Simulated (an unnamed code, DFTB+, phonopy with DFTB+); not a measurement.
# Sr3AsN (Pm-3m): cheap methods against DFT phonons

What does a cheap method lose on the vibrations of Sr3AsN (Pm-3m)?

Calculated with the unnamed code; DFT LDA, scalar-relativistic, plane waves, PAW (first level).

**1. Starting point**

Symmetry: Pm-3m, No. 221, cubic system. The conventional cell has a = 5.096 Å, b = 5.096 Å, c = 5.096 Å, α = 90.00°, β = 90.00°, γ = 90.00°. Nearest to Sr lie 2 N at 2.55 Å and 4 As at 3.60 Å and 8 Sr at 3.60 Å. Nearest to As lie 12 Sr at 3.60 Å. Nearest to N lie 6 Sr at 2.55 Å. Farther neighbours and most contacts between anions are not listed.

Coordinates:

```
Sr As N
1.0
     5.09567    0.00000    0.00000
     0.00000    5.09567    0.00000
     0.00000    0.00000    5.09567
Sr As N
3 1 1
Cartesian
  0.0000 2.5478 2.5478
  2.5478 0.0000 2.5478
  2.5478 2.5478 0.0000
  0.0000 0.0000 0.0000
  2.5478 2.5478 2.5478
```

**2. A probe with smearing**

A cheap run with smearing and empty bands tells whether the crystal has a gap, which sets the smearing width and the k meshes later on.

input.yaml reads:

```yaml
crystal:
  lattice:
    - [5.09566939, 0.0, 0.0]
    - [0.0, 5.09566939, 0.0]
    - [0.0, 0.0, 5.09566939]
  atoms:
    - { symbol: Sr, position: [0.0, 0.5, 0.5] }
    - { symbol: Sr, position: [0.5, 0.0, 0.5] }
    - { symbol: Sr, position: [0.5, 0.5, 0.0] }
    - { symbol: As, position: [0.0, 0.0, 0.0] }
    - { symbol: "N", position: [0.5, 0.5, 0.5] }
kpoints:
  mp_grid: { grid: [4, 4, 4] }
hamiltonian:
  xc: lda
scf:
  occupations: { method: gaussian, width: 0.1 }
output:
  forces: true
  stress: true
  eigenvalues: true
```

On the command line:

```sh
dft run input.yaml --threads 2 --pin off --max-ram 5120MiB --backend cpu --events-out ev --progress --plain --runs-dir out
```

Numbers of over 12 decimals in the logs are rounded to 6 here.

The log of the run:

```text
Engine: dft, x86_64-unknown-linux-gnu
Pseudopotentials: kind: paw
Pseudopotential: Sr, paw, valence charge 10, recommended cutoff 420 eV (normal), Sr.paw
Pseudopotential: As, paw, valence charge 15, recommended cutoff 420 eV (normal), As.paw
Pseudopotential: N, paw, valence charge 5, recommended cutoff 420 eV (normal), N.paw
Functional definition: SPW92
  exchange = slater_x
  correlation = pw_c
Crystal: 5 atoms, lattice volume = 132.313 Å³
Basis set: ecut = 420 eV, 2553 PW (Γ)
Bands: 30, of which v1, the nominal top of the filled ones, is band 25 counted from 1 (24 counted from 0)
Symmetry: 48 space group operations
Space group: Pm-3m (ITA 221), of the structure as read, at distance tolerance 5.1e-5 Å
k-points: 10 of 64
Non-local potential: Sr, projectors of the file, l = 0: 3, l = 1: 2, l = 2: 2
Non-local potential: As, projectors of the file, l = 0: 2, l = 1: 2, l = 2: 3, l = 3: 1
[...]
--- Forces (eV/Å), atoms counted from 1 ---
  atom   1  Sr     0.00000000     0.00000000    -0.00000000
  atom   2  Sr     0.00000000    -0.00000000    -0.00000000
  atom   3  Sr     0.00000000     0.00000000     0.00000000
  atom   4  As    -0.00000000     0.00000000    -0.00000000
  atom   5  N      0.00000000    -0.00000000     0.00000000
  max |Σ_I F_I| component: 2.44e-29 eV/Å
--- Stress (GPa, compression-positive) ---
       -3.303065       0.000000       0.000000
        0.000000      -3.303065       0.000000
        0.000000       0.000000      -3.303065
  P = ⅓ Tr σ = -3.3031 GPa (-33.031 kbar)
--- Band table (eV; the first three rows and the last of 10) ---
  k-point 0: bands = [... 21 lower, 7.1734, 8.0213, 8.0213, 8.0213, 8.3609, 8.4495, 8.4495, 9.3866, ... 1 higher]
  k-point 1: bands = [... 21 lower, 7.0003, 7.0003, 7.6510, 7.6510, 8.9634, 8.9664, 9.6176, 10.2694, ... 1 higher]
  k-point 2: bands = [... 21 lower, 6.8289, 6.8289, 7.4708, 7.4708, 9.7645, 9.7705, 9.9726, 11.0458, ... 1 higher]
  k-point 9: bands = [... 21 lower, 5.5146, 6.6493, 6.6493, 6.6493, 10.0941, 10.0941, 10.0941, 10.7541, ... 1 higher]
[key lines of the parts left out:]
SCF converged after 7 iterations
Free energy (F): -15485.332874 eV
Fermi energy:    8.204838 eV
```

The job ended after 2 s (2 threads of Intel Xeon Platinum 8488C (Sapphire Rapids), shared host; peak memory 0.42 GiB; 2.8 s of CPU time).

Worked out from the results:

| Item | Value |
| --- | --- |
| pressure | -3.303 GPa |
| volume per atom | 26.46 Å³ |
| gap on the k-mesh | 0.3396 eV |

A gap of 0.34 eV opens on this mesh, so the crystal is taken as an insulator; the start stands at -3.3 GPa.

**3. Relaxation**

Harmonic phonons need atoms free of forces, and the cell at zero pressure is wanted, so the reference level first brings cell and atoms to rest.

input.yaml, the sections that differ from step 2:

```yaml
kpoints:
  mp_grid: { grid: [6, 6, 6] }
scf:
  occupations: { method: gaussian, width: 0.02 }
relax:
  adjacent_minimum: "off"
  f_tol: 0.005
  max_steps: 80
  cell: { stress_tol: 0.05 }
# crystal, hamiltonian, output: as in step 2
```

The log of the run:

```text
[...]
Crystal: 5 atoms, lattice volume = 132.313 Å³
Basis set: ecut = 420 eV, 2553 PW (Γ)
Bands: 30, of which v1, the nominal top of the filled ones, is band 25 counted from 1 (24 counted from 0)
Symmetry: 48 space group operations
[...]
k-points: 20 of 216
[...]
SCF iter   1: F=—  HF=-15485.362810 eV  |F-HF|=—  |Δ(HF+E_count)|=         —  Δρ=7.08e-3  dr2=7.02e-2  ethr=1.77e-3  ⟨swp⟩=9.8  Hψ=3220  notcnv=0
[...]
SCF iter   7: F=-15485.349162 eV  HF=-15485.349162 eV  |F-HF|=2.67e-8  |Δ(HF+E_count)|=   3.60e-8  Δρ=5.61e-6  dr2=6.29e-8  ethr=2.00e-10  ⟨swp⟩=10.7  Hψ=3063  notcnv=0
SCF 1 converged in 7 iterations: F = -15485.349162 eV  dr2 = 6.29e-8
[...]
relax step   1: F+E_penalty+E_count = -15485.34916154 eV  Δ(F+E_penalty+E_count) = +0.000e0 eV  max|allowed force component| = 1.813e-29 eV/Å  Δτ_max = 0.0000 Å  P = -3.313 GPa  Ω = 132.313 Å³  (7 SCF iters, dr2 threshold 1.00e-7 eV, accepted)
[...]
relax step   2: F+E_penalty+E_count = -15485.41135230 eV  Δ(F+E_penalty+E_count) = -6.219e-2 eV  max|allowed force component| = 3.223e-30 eV/Å  Δτ_max = 0.0000 Å  P = +2.593 GPa  Ω = 118.825 Å³  energy of the carried Pulay correction = +8.884e-3 eV  (7 SCF iters, dr2 threshold 5.00e-7 eV, accepted)
[...]
relax step   4: F+E_penalty+E_count = -15485.44715032 eV  Δ(F+E_penalty+E_count) = -7.528e-4 eV  max|allowed force component| = 1.893e-29 eV/Å  Δτ_max = 0.0000 Å  P = -0.016 GPa  Ω = 123.887 Å³  energy of the carried Pulay correction = +5.440e-3 eV  (5 SCF iters, dr2 threshold 1.52e-7 eV, accepted)
[...]
relax step   6: F+E_penalty+E_count = -15485.44296695 eV  Δ(F+E_penalty+E_count) = -1.180e-4 eV  max|allowed force component| = 1.785e-29 eV/Å  Δτ_max = 0.0000 Å  P = -0.002 GPa  Ω = 123.754 Å³  energy of the carried Pulay correction = +9.077e-5 eV  (5 SCF iters, dr2 threshold 1.01e-8 eV, accepted)
[...]
relax step   7: F+E_penalty+E_count = -15485.44283165 eV  Δ(F+E_penalty+E_count) = +1.353e-4 eV  max|allowed force component| = 1.094e-29 eV/Å  Δτ_max = 0.0000 Å  P = -0.003 GPa  Ω = 123.754 Å³  stress off target by 2.53e-3 GPa  SCF on the basis re-selected at this cell (its energy is not comparable with the rows above)  (5 SCF iters)
[...]
SCF converged after 5 iterations
Free energy (F): -15485.442832 eV
[...]
Internal energy: -15485.442832 eV  (E = F + TS)
E sigma→0 (E₀):  -15485.442832 eV
Fermi energy:    8.961333 eV
[...]
--- Stress (GPa, compression-positive) ---
       -0.002535       0.000000       0.000000
        0.000000      -0.002535      -0.000000
        0.000000      -0.000000      -0.002535
  P = ⅓ Tr σ = -0.0025 GPa (-0.025 kbar)
--- Band table (eV; the first three rows and the last of 20) ---
  k-point 0: bands = [... 21 lower, 7.9117, 8.8217, 8.8217, 8.8217, 9.1004, 9.1004, 9.3693, 10.0439, ... 1 higher]
  k-point 1: bands = [... 21 lower, 7.7892, 8.1490, 8.5838, 8.5838, 9.3552, 9.4821, 10.1571, 10.4609, ... 1 higher]
  k-point 2: bands = [... 21 lower, 7.5602, 7.5602, 8.3536, 8.3536, 10.0153, 10.1536, 10.4510, 11.7443, ... 1 higher]
  k-point 19: bands = [... 21 lower, 6.1033, 7.3396, 7.3396, 7.3396, 10.8883, 10.8883, 10.8883, 11.6552, ... 1 higher]
--- Relaxed structure (5 steps of the walk, 5 accepted, 2 SCFs on fresh bases) ---
  F+E_penalty+E_count = -15485.44283165 eV   max|allowed force component| = 1.094e-29 eV/Å   (the final SCF, on the basis selected at the relaxed cell)
  cell:  # Å, volume = 123.7538 Å³
    - [4.983328, 0, 0]
    - [0, 4.983328, 0.0]
    - [0, 0.0, 4.983328]
  atoms:
    - { symbol: Sr, position: [0, 0.500000, 0.500000] }
    - { symbol: Sr, position: [0.500000, 0, 0.500000] }
    - { symbol: Sr, position: [0.500000, 0.500000, 0] }
    - { symbol: As, position: [0, 0, 0] }
    - { symbol: N, position: [0.500000, 0.500000, 0.500000] }
```

Run time: 12 s. Hardware: 2 threads; peak memory 0.48 GiB; 23 s of CPU time.

Step by step:

| step | energy less that of the first step (eV) | largest force component (eV/Å) | pressure (GPa) | volume (Å³) |
| --- | --- | --- | --- | --- |
| 1 | 0.0000 | 0.0000 | -3.31 | 132.31 |
| 2 | -0.0622 | 0.0000 | 2.59 | 118.83 |
| 3 | -0.0972 | 0.0000 | -0.25 | 124.39 |
| 4 | -0.0980 | 0.0000 | -0.02 | 123.89 |
| 5* | -0.0937 | 0.0000 | -0.06 | 123.89 |
| 6 | -0.0938 | 0.0000 | 0.00 | 123.75 |
| 7* | -0.0937 | 0.0000 | 0.00 | 123.75 |

Relaxation steps marked * repeat the geometry before them on a plane-wave basis chosen anew for their cell, so energy and pressure can jump there.

Forces are held to the 48 operations that the run works with; a distortion that breaks them can't arise in this run.

| conventional cell, symmetrised | before | after | change |
| --- | --- | --- | --- |
| a (Å) | 5.096 | 4.983 | -2.2 % |
| b (Å) | 5.096 | 4.983 | -2.2 % |
| c (Å) | 5.096 | 4.983 | -2.2 % |
| volume (Å³/atom) | 26.46 | 24.75 | -6.5 % |

The relaxed structure:

```xyz
5
Lattice="4.9833 0.0000 0.0000 0.0000 4.9833 0.0000 0.0000 0.0000 4.9833" Properties=species:S:1:pos:R:3 pbc="T T T"
Sr    0.0000    2.4917    2.4917
Sr    2.4917    0.0000    2.4917
Sr    2.4917    2.4917    0.0000
As    0.0000    0.0000    0.0000
N     2.4917    2.4917    2.4917
```

Numbers from this step:

```yaml
pressure: -0.002535 GPa
gap_on_the_k_mesh: 0.2788 eV
volume_per_atom: 24.75 Å³
```

**4. Tight relaxation**

Linear response wants forces and stress near zero, so the relaxation is tightened. Mesh or smearing change with it, which can move the cell a little.

input.yaml reads:

```yaml
crystal:
  lattice:
    - [4.9833284701, 0.0, 0.0]
    - [0.0, 4.9833284701, 0.0]
    - [0.0, 0.0, 4.9833284701]
  atoms:
    - { symbol: Sr, position: [0.0, 0.5, 0.5] }
    - { symbol: Sr, position: [0.5, 0.0, 0.5] }
    - { symbol: Sr, position: [0.5, 0.5, 0.0] }
    - { symbol: As, position: [0.0, 0.0, 0.0] }
    - { symbol: "N", position: [0.5, 0.5, 0.5] }
kpoints:
  mp_grid: { grid: [6, 6, 6] }
hamiltonian:
  xc: lda
scf:
  occupations: { method: fixed }
output:
  forces: true
  stress: true
  eigenvalues: true
relax:
  adjacent_minimum: "off"
  f_tol: 0.001
  max_steps: 60
  cell: { stress_tol: 0.01 }
```

The log of the run:

```text
[...]
Crystal: 5 atoms, lattice volume = 123.754 Å³
Basis set: ecut = 420 eV, 2469 PW (Γ)
Bands: 30, of which v1, the nominal top of the filled ones, is band 25 counted from 1 (24 counted from 0)
Symmetry: 48 space group operations
[...]
k-points: 20 of 216
[...]
SCF iter   1: F=—  HF=-15485.455098 eV  |F-HF|=—  |Δ(HF+E_count)|=         —  Δρ=7.18e-3  dr2=6.71e-2  ethr=1.77e-3  ⟨swp⟩=5.5  Hψ=2387  notcnv=0  defer=43
[...]
SCF iter   7: F=-15485.442832 eV  HF=-15485.442832 eV  |F-HF|=1.29e-8  |Δ(HF+E_count)|=   1.78e-8  Δρ=6.77e-6  dr2=6.28e-8  ethr=2.00e-10  ⟨swp⟩=13.6  Hψ=3793  notcnv=0
SCF 1 converged in 7 iterations: F = -15485.442832 eV  dr2 = 6.28e-8
[...]
relax step   1: F+E_penalty+E_count = -15485.44283164 eV  Δ(F+E_penalty+E_count) = +0.000e0 eV  max|allowed force component| = 1.077e-28 eV/Å  Δτ_max = 0.0000 Å  P = -0.003 GPa  Ω = 123.754 Å³  (7 SCF iters, dr2 threshold 1.00e-7 eV, accepted)
[...]
SCF 2 converged in 7 iterations: F = -15485.442832 eV  dr2 = 5.44e-13
relax step   2: F+E_penalty+E_count = -15485.44283165 eV  Δ(F+E_penalty+E_count) = -1.425e-8 eV  max|allowed force component| = 1.026e-28 eV/Å  Δτ_max = 0.0000 Å  P = -0.003 GPa  Ω = 123.754 Å³  stress off target by 2.54e-3 GPa  SCF on the basis re-selected at this cell (its energy is not comparable with the rows above)  (7 SCF iters)
basis re-selected at this cell: Δ(F+E_penalty+E_count) = -1.425e-8 eV, ΔP = +0.000 GPa vs the last step (what re-selecting the basis moved, of the pressure what is left beyond the Pulay correction that the steps carried, after the strain that the cell walked since its last selection, with what the two solves' SCF thresholds leave and, on support functions, any second-order correction that the steps lacked; it is no m [...]
SCF converged after 7 iterations
Free energy (F): -15485.442832 eV
[...]
Internal energy: -15485.442832 eV  (E = F + TS)
E sigma→0 (E₀):  -15485.442832 eV
Fermi energy:    8.821658 eV
[...]
--- Stress (GPa, compression-positive) ---
       -0.002540       0.000000       0.000000
        0.000000      -0.002540       0.000000
        0.000000       0.000000      -0.002540
  P = ⅓ Tr σ = -0.0025 GPa (-0.025 kbar)
--- Band table (eV; the first three rows and the last of 20) ---
  k-point 0: bands = [... 21 lower, 7.9117, 8.8217, 8.8217, 8.8217, 9.1004, 9.1004, 9.3693, 10.0439, ... 1 higher]
  k-point 1: bands = [... 21 lower, 7.7892, 8.1490, 8.5838, 8.5838, 9.3552, 9.4821, 10.1571, 10.4609, ... 1 higher]
  k-point 2: bands = [... 21 lower, 7.5602, 7.5602, 8.3536, 8.3536, 10.0153, 10.1536, 10.4510, 11.7443, ... 1 higher]
  k-point 19: bands = [... 21 lower, 6.1033, 7.3396, 7.3396, 7.3396, 10.8883, 10.8883, 10.8883, 11.6552, ... 1 higher]
--- Relaxed structure (1 steps of the walk, 1 accepted, 1 SCFs on fresh bases) ---
[...]
cell:  # Å, volume = 123.7538 Å³
    - [4.9833284701, 0.0, 0.0]
    - [0.0, 4.9833284701, 0.0]
    - [0.0, 0.0, 4.9833284701]
  atoms:
    - { symbol: Sr, position: [0.0, 0.500000, 0.500000] }
    - { symbol: Sr, position: [0.500000, 0.0, 0.500000] }
    - { symbol: Sr, position: [0.500000, 0.500000, 0.0] }
    - { symbol: As, position: [0.0, 0.0, 0.0] }
    - { symbol: N, position: [0.500000, 0.500000, 0.500000] }
```

It took 4.3 s on 2 threads; peak memory 0.43 GiB; 7.3 s of CPU time.

Little changed from the start: no atom moved by 0.005 Å and no cell edge by 0.1 %.

Numbers from this step:

```
pressure : -0.002540 GPa
```

The pressure is down to 0.003 GPa, small enough for phonons.

(Part 1 of 4 ends here.)

[Host names and launcher messages were left out of these logs when they were recorded.]

[Logs are printed without paths, hosts, clocks, repeated set-up lines and the standing remarks that a program may print on its own settings, such as how far it seeks lower states.]

[Hosts, paths, dates, database ids (printed as entryN), source tags and the programs' standing remarks are cut or masked in the printed files.]
